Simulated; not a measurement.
# AlN (P6_3mc): Al_i (6-fold void), q = +2, part 2 of 2

Aim: the structure, spin and electronic states of Al_i (6-fold void) in AlN (P6_3mc) with charge +2. The model is a cell of 72 host atoms with 1 Al put in.

Plane-wave PAW DFT, r2SCAN; relaxation and single points of a defect supercell at fixed charge in a uniform background.

So far: Starting point; Geometry, r2SCAN.

### Step 3. Levels and charges at this geometry

Level of this step: plane-wave PAW DFT, r2SCAN; single point of a charged defect supercell on the structure relaxed with r2SCAN; PAW set soft_1.

Defect states can disperse in a cell of this size, so the energy is taken again at a 2×2×2 shifted mesh, on the relaxed structure. This run also reports how far each state near the gap is spread, and the spin density at the nuclei.

The sampling is now a 2×2×2 shifted mesh.

qp2_M1.point/input.yaml

```yaml
crystal:
  checkpoint: "../qp2_M1.relax.run"
  host: checkpoint
total_charge: 2
basis:
  ecutwfc: 500
  xc_grid: 2
hamiltonian:
  xc: r2scan
  pseudopotentials: { kind: paw, paw: { folder: soft_1 } }
kpoints:
  mp_grid: { grid: [2, 2, 2], shift: [0.5, 0.5, 0.5] }
magnetization:
  spin_polarized: true
  initial_magnetization: 1
  spin_locking: { lock_magnetization: hard }
scf:
  occupations: { method: fermi_dirac, width: 0.01 }
  max_iter: 80
output:
  forces: true
  eigenvalues: true
  charged_corrections:
    epsilon: [4.49, 4.49, 4.72]
    static_epsilon: [8.15, 8.15, 9.65]
    defect_position: [0.768304, 0.717485, 0.095]
  eigenstates: { localisation: true }
  populations: true
  efg: {}
checkpoint:
  read: "../qp2_M1.relax.run"
  write: "../qp2_M1.point.run"
  compress: false
  write_wavefunctions: false
  write_every: 100000
```

On the command line:

```console
dft run input.yaml --threads 4 --pin off --max-ram 7536MiB --backend cpu --events-out ev --progress --plain --runs-dir out
```

Numbers of over 12 decimals in the logs are rounded to 6 here.

Log:

```text
[...]
crystal.checkpoint: the structure is that of <dir>, a `relax` run, at its step 11: its result, under r2scan at a charge of 2 e; 73 atoms read, 0 with a starting moment; crystal.structure_sha256 for this input is
[...]
Crystal: 73 atoms, lattice volume = 748.907 Å³
Basis set: ecut = 500 eV, 18913 PW (Γ), exchange–correlation on 144×144×150 points (8 copies of the dense FFT grid, shifted against one another)
Bands: 218, of which v1, the nominal top of the filled ones, is band 145 counted from 1 (144 counted from 0)
Symmetry: 1 space group operations
[...]
k-points: 4 of 8 (time reversal used)
[...]
Stability of the state it starts from, as read at its close in the collinear treatment: not read, because the mixer in use, unlike msr1, does not test its closes by its own steps (another_mixer); its run was given moments
Starting moments: Σ|m| = 1 μB on 73 of 73 sites; this step starts from the density that it was given
[...]
SCF iter   9: F=-33978.411844 eV  HF=-33978.411844 eV  |F-HF|=5.09e-10  |Δ(HF+E_count)|=   2.39e-9  Δρ=6.73e-7 (↑6.73e-7 ↓6.60e-7)  dr2=9.64e-9  dr2_τ=8.92e-11  dr2_m=2.05e-10  M=1.000 μB ∫|m|=1.105 μB  ethr=1.23e-11  ⟨swp⟩=3.5  Hψ=4346  notcnv=0
SCF 1 converged in 9 iterations: F = -33978.411844 eV  dr2 = 9.64e-9
[...]
this state was not tested for a lower state beside it, because the mixer in use, unlike msr1, does not test its closes by its own steps (another_mixer; see scf.mixing.algorithm and scf.lower_state_search)
SCF converged after 9 iterations
Magnetization: 1.0000 μB (145.0000 up, 144.0000 down)
Absolute magnetization: 1.1118 μB (∫|ρ↑−ρ↓|, with the PAW one-centre terms)
[...]
Per-site moments (μB) at R_I (Å): [(2.3255685298102096e-5, 0.774660), (0.00015715, 0.777082), (0.000464024, 0.777082), [... 70 left out ...]
Free energy (F): -33978.411844 eV
[...]
Internal energy: -33978.411844 eV  (E = F + TS)
E sigma→0 (E₀):  -33978.411844 eV
Fermi energy:    11.170626 (↑ 11.435177, ↓ 9.445689) eV
[...]
--- Forces (eV/Å), atoms counted from 1 ---
  atom   1  Al     0.02466951    -0.01516819    -0.01575131
  atom   2  Al    -0.02530539     0.01547627    -0.01712117
  [... 33 atoms left out ...]
  atom  36  N      0.02633880     0.03443628    -0.00903261
  [... 2 atoms left out ...]
  atom  39  N      0.02887801     0.00590237     0.03634920
  [... 7 atoms left out ...]
  atom  47  N      0.05005867    -0.03612802     0.02014680
  [... 12 atoms left out ...]
  atom  60  N     -0.06267313     0.04272881     0.02394089
  [... 1 atom left out ...]
  atom  62  Al    -0.03921418     0.01727799    -0.01597369
  [... 2 atoms left out ...]
  atom  65  Al     0.01665259    -0.03012898    -0.01872820
  [... 2 atoms left out ...]
  atom  68  N     -0.02272292    -0.03984262    -0.01386563
  [... 1 atom left out ...]
  atom  70  Al    -0.02645475     0.01450624    -0.02757075
  atom  71  N      0.00377784    -0.02504913     0.03605416
  [... 1 atom left out ...]
  atom  73  Al     0.00465398     0.00204592     0.01203642
  max |Σ_I F_I| component: 4.96e-2 eV/Å
--- PAW observables at the nuclei: V_zz in 10²¹ V/m², potentials from the cell's mean, atoms counted from 1 ---
  [... 70 lines on atoms farther from the defect left out ...]
  atom  36  N  V_zz =    +0.248511   η = 0.1216   by run symmetry: allowed
            electrostatic potential = -515.711034 V   contact ρ = 1411.650596 e/Å³   contact ρ_s (e/Å³): all electrons +0.348416, valence +0.370431
  [... 4 lines on atoms farther from the defect left out ...]
  atom  39  N  V_zz =    +0.520527   η = 0.6336   by run symmetry: allowed
[...]
atom  47  N  V_zz =    +0.537333   η = 0.6173   by run symmetry: allowed
[...]
atom  60  N  V_zz =    +0.220888   η = 0.2049   by run symmetry: allowed
[...]
atom  62  Al V_zz =    +5.448055   η = 0.4452   by run symmetry: allowed
[...]
atom  65  Al V_zz =    -3.970596   η = 0.8934   by run symmetry: allowed
[...]
atom  68  N  V_zz =    +0.251539   η = 0.1243   by run symmetry: allowed
[...]
atom  70  Al V_zz =    +5.450089   η = 0.4210   by run symmetry: allowed
[...]
atom  71  N  V_zz =    +0.522509   η = 0.6374   by run symmetry: allowed
[...]
atom  73  Al V_zz =    -1.664545   η = 0.0237   by run symmetry: allowed
[...]
F Makov-Payne    = n/a  (the rows are of the electrons' constant alone; dft place-levels tells what screens the charge)
[...]
--- Band table (eV; the first three rows and the last of 8) ---
[...]
[... further k-points left out ...]
--- Löwdin populations: 73 sites ---
  site symbol       q [e]    m [muB]
     0     Al      1.8457     0.0006
     1     Al      1.8458     0.0007
  [... 33 atoms left out ...]
    35      N      5.9920     0.0296
  [... 2 atoms left out ...]
    38      N      6.0412     0.0791
  [... 7 atoms left out ...]
    46      N      6.0414     0.0798
  [... 12 atoms left out ...]
    59      N      5.9913     0.0291
  [... 1 atom left out ...]
    61     Al      1.8662     0.0273
  [... 2 atoms left out ...]
    64     Al      1.8379     0.0009
  [... 2 atoms left out ...]
    67      N      5.9920     0.0297
  [... 1 atom left out ...]
    69     Al      1.8667     0.0278
    70      N      6.0414     0.0790
  [... 1 atom left out ...]
    72     Al      2.2369     0.4318
  spilling = 0.008683 (of n_electrons = 289.000000)
```

Run time: 6.6 min. Hardware: 4 threads of Arm Neoverse N1, shared host; peak memory 4.5 GiB; 24 min of CPU time.

In the SCF lines HF is the Harris–Foulkes energy and dr2 the Hartree energy of the density residual, in eV; the loop may stop once dr2 is under the threshold and the program's other checks hold. Hψ counts applications of the Hamiltonian.

Under r2SCAN at a 2×2×2 shifted mesh the largest force component on this structure is 0.06 eV/Å.

States next to the filling edge at the first k-point, on the run's own zero (eigenstates.tsv). The participation number counts the atoms that a state is spread over, of 73; bands count from 0.

```csv
spin,band,energy (eV),occupation,participation,largest share on,share
down,138,6.540,1.00,34.7,N40,0.05
down,139,6.561,1.00,34.9,N48,0.07
down,140,6.735,1.00,39.1,N8,0.05
down,141,6.755,1.00,37.2,N24,0.06
down,142,6.793,1.00,35.5,N48,0.05
down,143,6.898,1.00,42.2,N7,0.04
down,144,12.070,0.00,10.2,Al73,0.27
down,145,12.764,0.00,42.9,Al41,0.06
down,146,12.858,0.00,40.8,Al65,0.06
down,147,13.115,0.00,54.7,Al33,0.05
down,148,13.173,0.00,52.9,Al65,0.04
up,139,6.547,1.00,34.4,N48,0.07
up,140,6.718,1.00,39.7,N40,0.05
up,141,6.738,1.00,36.6,N24,0.06
up,142,6.784,1.00,35.2,N48,0.05
up,143,6.886,1.00,41.0,N7,0.04
up,144,10.372,1.00,7.8,Al73,0.30
up,145,12.690,0.00,41.9,Al41,0.06
up,146,12.802,0.00,39.0,Al33,0.06
up,147,13.055,0.00,54.1,Al33,0.04
up,148,13.142,0.00,51.6,Al65,0.04
up,149,13.305,0.00,64.2,Al38,0.03
```

Under r2SCAN at the first k-point of a 2×2×2 shifted mesh, the highest filled state is spin up, spread over 8 of 73 atoms, and the lowest empty one, 1.70 eV above it, is spin down, spread over 10 of 73 atoms.

Valence electrons by atom (Löwdin), nearest atoms first, with the excess over far atoms of the same element, which can also hold differences between inequivalent host sites (the log counts sites from 0):

```csv
atom,distance from the centre (Å),electrons,excess
Al73,0.88,2.237,0.394
N68,1.80,5.992,-0.067
N60,1.80,5.991,-0.068
N71,1.92,6.041,-0.018
Al70,1.99,1.867,0.024
Al62,1.99,1.866,0.024
Al65,2.08,1.838,-0.005
N36,2.72,5.992,-0.067
```

The largest moments in the atoms' spheres: Al73 0.09, N47 0.07, N39 0.07, N71 0.07, N68 0.02, N36 0.02 μB.

Contact couplings A = (2/3) μ0 ge μB gN μN ρs / (2S h), for each element's most abundant magnetic isotope:

```csv
atom,isotope,distance from the centre (Å),contact spin density (e/Å³),A (MHz)
Al73,27Al,0.88,6.32,1091.8
N47,14N,2.86,0.707,33.8
N39,14N,2.85,0.704,33.7
N71,14N,1.92,0.703,33.7
N68,14N,1.80,0.349,16.7
N36,14N,2.72,0.348,16.7
N60,14N,1.80,0.341,16.3
Al38,27Al,2.89,-0.0770,-13.3
Al70,27Al,1.99,-0.0770,-13.3
Al62,27Al,1.99,-0.0758,-13.1
```

From the caveats of place-levels on the r2SCAN run of this state at a 2×2×2 shifted mesh, each cut to its opening words:

- charge +2 (1 μB): it parts from the run at its places by a charge that spreads by about 1.9 Å along one vector (1.4 Å or more is wide), by its potential at epsilon [4.49, 4.49, [...]
- charge +2 (1 μB): the far atoms show a dipole or second moment of the defect's charge, for which the correction takes or leaves out 0.067 eV: further moments aren't read, and [...]
- charge +2 (1 μB): its displacements don't fall off away from the defect: farther atoms stand 0.026 Å off the host's places
- charge +2 (1 μB): flagged: stability check not made

### Step 4. What came out

| Item | Value |
| --- | --- |
| charge | +2 |
| total moment | 1.00 μB, locked in the input |
| energy gained in the first finished relaxation of this state as set up | 13.48 eV, from the start as set up |
| largest displacement from the places given at the start | 0.88 Å |
| neighbours of Al73 | N 1.84, N 1.84, N 1.84, Al 2.39, Al 2.40, Al 2.40, Al 2.40, Al 2.40, Al 2.40 Å |
| correction by place-levels, image charge and alignment (r2SCAN) | 1.40 eV |
| highest filled state at the first k-point | spin up, spread over 8 of 73 atoms |
| lowest empty state at the first k-point | 1.70 eV above it, spin down, spread over 10 of 73 atoms |
| largest contact hyperfine coupling | 1092 MHz (27Al, Al73) |

What this shows: At charge +2 the cell relaxes by 13.48 eV from its start (a figure that depends in part on that start) in its first finished relaxation; after the last one (r2SCAN) atoms stand up to 0.88 Å from the places given at the start; at the first k-point the highest filled state is spread over 8 of 73 atoms and the lowest empty one lies 1.70 eV above it. place-levels (r2SCAN) holds charge +2 at 1 μB, and puts (+3/+2) at 2.97 eV and (+2/+1) at 3.12 eV above the valence top, with a gap of 4.88 eV. The energy fell by 13.484 eV from the randomly displaced start; against the sites as typed, Al73 ends farthest off, by 0.88 Å, once the mean shift is taken out. Al73 ends 0.88 Å from where it was put, so the defect's name tells the start alone. Against a neutral run at the same places, place-levels reads the difference in charge as wide (1.92 Å where it is widest against the cell, wide from 1.40 Å); the carrier so read can be that of either run. Limits: r2SCAN makes the gap too small and tends to spread out bound carriers.

[Logs are printed without paths, hosts, clocks, repeated set-up lines and the standing remarks that a program may print on its own settings, such as how far it seeks lower states.]

[Hosts, paths, dates, database ids (printed as entryN), source tags and the programs' standing remarks are cut or masked in the printed files.]

[A defect's name tells the site on which it was built; relaxed atoms can leave that site.]

[For some hosts the program warned that the k-mesh of the response run may be too coarse for force constants and the static dielectric constant; such warnings are not shown here.]
